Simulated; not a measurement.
# Lattice dynamics of SiO2 (Stishovite, P4_2/mnm), part 3 of 3

Task: relax SiO2 (Stishovite, P4_2/mnm), then find its harmonic phonons.

DFT LDA, scalar-relativistic, plane waves, PAW; PAW set soft_1.

So far. Step 3 (Relaxing to small forces for the phonons): The largest force component left is 0.074 meV/Å and the pressure is -0.003 GPa, within the tolerances set. The cell now holds 7.66 Å³/atom. Step 4 (Modes at Γ): Before it was imposed, the acoustic sum rule was missed by 2.8e-5 eV/Å². Small misses are needed for a sound result but don't prove that mesh and cutoff are converged. The lowest optical mode is real, 218 cm⁻¹. The relaxed cell has a = 4.155, c = 2.661 Å (conventional setting).

**5. Response at finite wavevector (continued)**

Interpolated from a 2×2×4 q mesh, rough between the solved points, with the LO-TO term (at Γ the limit along the path; where Γ stands inside the path, tables give the limit on arrival). The phonon branches at the labelled points (cm⁻¹):

```
    point  branch 1  branch 2  branch 3  branch 4  branch 15  branch 16  branch 17  branch 18
        Γ         0         0         0       218        758        823        947       1038
  halfway       149       163       206       268        774        823        962       1026
        X       272       272       277       277        807        807        995        995
  halfway       273       273       288       288        834        834        962        962
        M       242       242       303       303        873        873        910        910
  halfway       152       203       313       319        794        847        946       1006
        Γ         0         0         0       218        758        823        947       1038
  halfway       230       230       311       385        760        780        924       1009
        Z       401       401       410       410        826        826        888        888
  halfway       375       375       392       392        846        846        875        875
        R       349       349       378       378        820        820        879        879
  halfway       326       326       404       404        798        798        897        897
        A       299       299       429       429        760        760        908        908
  halfway       347       358       360       424        814        830        886        894
        Z       401       401       410       410        826        826        888        888
jump to X       272       272       277       277        807        807        995        995
  halfway       315       315       343       343        856        856        927        927
        R       349       349       378       378        820        820        879        879
jump to M       242       242       303       303        873        873        910        910
  halfway       293       293       364       364        761        761        926        926
        A       299       299       429       429        760        760        908        908
```

The phonon density of states has structure finer than the step of the table below, so its rows give means over 50 cm⁻¹, whole bins alone (the curve runs from 5 to 1055 cm⁻¹). Peaks (cm⁻¹: height): 345.0: 0.0346, 435.0: 0.0501, 585.0: 0.0372, 695.0: 0.0347, 825.0: 0.0343, 925.0: 0.0226.

Tetrahedra on a 16×16×24 mesh, mean over bins of 10 cm-1. Interpolated from a 2×2×4 q mesh, rough between the solved points. Phonon density of states against wavenumber; means over each step:

```
wavenumber (cm⁻¹)  phonon density of states (1/cm⁻¹/cell)
               50                                  2.3e-4
              100                                  9.9e-4
              150                                 0.00238
              200                                 0.00482
              250                                  0.0109
              300                                  0.0207
              350                                  0.0298
              400                                  0.0192
              450                                  0.0418
              500                                  0.0252
              550                                  0.0233
              600                                  0.0274
              650                                  0.0259
              700                                  0.0317
              750                                  0.0196
              800                                  0.0202
              850                                  0.0167
              900                                  0.0167
              950                                  0.0159
             1000                                 0.00583
```

The partial phonon density of states has structure finer than the step of the table below, so its rows give means over 50 cm⁻¹, whole bins alone (the curve runs from -10 to 1090 cm⁻¹). Peaks (cm⁻¹: height): O 342.7: 0.0185, 439.6: 0.0342, 584.8: 0.0242, 709.3: 0.0234, 826.9: 0.0203, 923.7: 0.0178; Si 363.5: 0.0149, 460.3: 0.0152, 571.0: 0.0123, 695.5: 0.0098, 826.9: 0.00877, 951.4: 0.00326.

Phonopy on the run's constants, 13x13x21 mesh, Gaussian sigma 7.9 cm-1. Interpolated from a 2×2×4 q mesh, rough between the solved points. The partial phonon density of states by wavenumber; means over each step; values in 1/cm⁻¹/cell:

```
wavenumber (cm⁻¹)        O       Si
               50   1.4e-4   1.2e-4
              100   5.2e-4   4.7e-4
              150  0.00125  0.00116
              200  0.00250  0.00246
              250  0.00570  0.00510
              300   0.0114  0.00928
              350   0.0152   0.0142
              400  0.00968   0.0105
              450   0.0276   0.0134
              500   0.0150   0.0102
              550   0.0141  0.00951
              600   0.0208  0.00662
              650   0.0200  0.00577
              700   0.0228  0.00853
              750   0.0154  0.00462
              800   0.0140  0.00593
              850   0.0127  0.00446
              900   0.0146  0.00192
              950   0.0125  0.00311
             1000  0.00363  0.00224
             1050   4.5e-4   3.8e-4
```

Harmonic thermodynamic functions per atom, from the density of states. Interpolated from a 2×2×4 q mesh, rough between the solved points. Thermodynamic functions, by row:

```
T (K)  F_vib (meV/atom)  S (J/mol-atom/K)  C_V (J/mol-atom/K)
    0             108.4                 0                   0
   50             108.4             0.054               0.185
  100             108.3             0.577               1.839
  200             106.2             3.755               8.277
  300               100             8.226                13.8
  400             89.16             12.72               17.36
  500             73.79             16.86               19.58
  600             54.37             20.56               20.99
  700             31.31             23.87               21.93
  800              5.01             26.84               22.58
  900            -24.23             29.53               23.04
 1000            -56.12             31.98               23.38
```

Harmonic mean-square displacement, third of the trace. Interpolated from a 2×2×4 q mesh, rough between the solved points. Mean square displacements, by row:

```
T (K)  Si1 U_eq (Å²)  Si2 U_eq (Å²)  O3 U_eq (Å²)  O4 U_eq (Å²)  O5 U_eq (Å²)  O6 U_eq (Å²)
    0        0.00135        0.00135       0.00201       0.00201       0.00201       0.00201
  100        0.00142        0.00142       0.00207       0.00207       0.00207       0.00207
  300        0.00206        0.00206       0.00277       0.00277       0.00277       0.00277
  600        0.00348        0.00348       0.00447       0.00447       0.00447       0.00447
```

Symmetry leaves 9 wavevectors to solve. The lowest mode among them, the acoustic zeros apart, lies at Γ and is real, 218 cm⁻¹.

**6. Outcome**

| Item | Value |
| --- | --- |
| space group after relaxation (within 0.01 Å) | P4_2/mnm |
| volume per atom | 7.66 Å³ |
| gap on the k-mesh | 5.82 eV |
| highest optical mode at the zone centre (no LO-TO term) | 947 cm⁻¹ |
| lowest optical zone-centre mode | 218 cm⁻¹ |
| lowest mode on the q mesh (acoustic modes at Γ apart) | 218 cm⁻¹ |
| highest frequency on the path or at a solved wavevector | 1050 cm⁻¹ |
| zero-point energy per atom | 108 meV |
| heat capacity at 300 K | 13.8 J/(mol atoms K) |
| vibrational entropy at 300 K | 8.23 J/(mol atoms K) |
| Debye temperature (second moment) | 1150 K |
| imaginary modes on the 2×2×4 q mesh | none |

**Reading.** The structure is a minimum as far as tested: no mode is imaginary at the 9 irreducible wavevectors of the 2×2×4 mesh, and the softest away from the acoustic zeros lies at 218 cm⁻¹. Without the field, the optical modes at Γ span 218 to 947 cm⁻¹. The highest mode in this list at Γ, 947.2 cm⁻¹, is mostly motion of O (100 % of the kinetic energy). The q mesh stands for a supercell only 8.3 Å across, so branches between the solved wavevectors are rough. The program warns that the interpolation holds no quadrupole term, so branches close to Γ can be off in this crystal. The PAW files were made for PBE and serve the other functionals too. These are harmonic frequencies at zero temperature: anharmonic shifts, linewidths and thermal expansion are left out.

Wall times in the study that this comes from, which may hold more runs than are used here (LDA, SiO2, 6 atoms, k-mesh 6×6×8, cutoff 420 eV), all on 4 threads of Arm Neoverse V2, shared host:

| run | q-mesh | runs | wall time |
| --- | --- | --- | --- |
| cell relaxation | – | 2 | 1.6 to 5.5 s each |
| DFPT phonons | – | 1 | 9.7 s |
| DFPT phonons | 2×2×4 | 1 | 1.7 min |

[Logs are printed without paths, hosts, clocks, repeated set-up lines and the standing remarks that a program may print on its own settings, such as how far it seeks lower states.]

[Hosts, paths, dates, database ids (printed as entryN), source tags and the programs' standing remarks are cut or masked in the printed files.]
